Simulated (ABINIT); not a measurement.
Planning a run of ABINIT 10.8.3 on Ag2S (P2_1/c). The input:

```
acell 3*1.0 Angstrom
rprim 
  4.231000000000 0.000000000000 0.000000000000
  0.000000000000 6.930000000000 -0.000000000000
  -2.930223643900 -0.000000000000 7.755264427900
ntypat 2
znucl 47 16
natom 12
typat 1 1 1 1 1 1 1 1 2 2 2 2
xred 
  0.456200000000 0.983100000000 0.692500000000
  0.543800000000 0.483100000000 0.807500000000
  0.543800000000 0.016900000000 0.307500000000
  0.456200000000 0.516900000000 0.192500000000
  0.853500000000 0.678700000000 0.563800000000
  0.146500000000 0.178700000000 0.936200000000
  0.146500000000 0.321300000000 0.436200000000
  0.853500000000 0.821300000000 0.063800000000
  0.238800000000 0.762000000000 0.869400000000
  0.761200000000 0.262000000000 0.630600000000
  0.761200000000 0.238000000000 0.130600000000
  0.238800000000 0.738000000000 0.369400000000
pp_dirpath "pseudos"
pseudos "Ag.upf, S.upf"
ecut 39
ngkpt 2 1 1
nshiftk 1
shiftk 0 0 0
kptopt 1
chksymbreak 0
istwfk *1
occopt 1
irdwfk 1
optdriver 3
nband 164
ecuteps 3.2
inclvkb 2
awtr 1
symchi 1
indata_prefix "in"
outdata_prefix "out"
tmpdata_prefix "tmp"
```

```sh
OMP_NUM_THREADS=1 mpirun -n 16 abinit run.abi > log
```

**Question.** Estimate wall time and host memory on 16 MPI ranks of Arm Neoverse N1, shared host.

It took 58 s; on shared hardware allow 29 s to 1.9 min. Peak host memory was 8.9 GiB.

[Paths, hosts, dates, memory and timing lines, banners, echoed tables and standing remarks are left out of the program output.]

[Logs are printed without paths, hosts, clocks, repeated set-up lines and the standing remarks that a program may print on its own settings, such as how far it seeks lower states.]

[Runs of the session that timed out or met a known fault of the program may be left out.]

[Hosts, paths, dates, database ids (printed as entryN), source tags and the programs' standing remarks are cut or masked in the printed files.]

[G0W0 gaps are taken among the corrected bands and points alone; a level outside them can change the order at an edge.]

[Where the unnamed code stands beside ABINIT at settings called matched, ABINIT's density can come from a denser mesh and the files from another edition; pairs whose starting gaps differed by over 0.03 eV were left out, so agreement reads better than it is.]
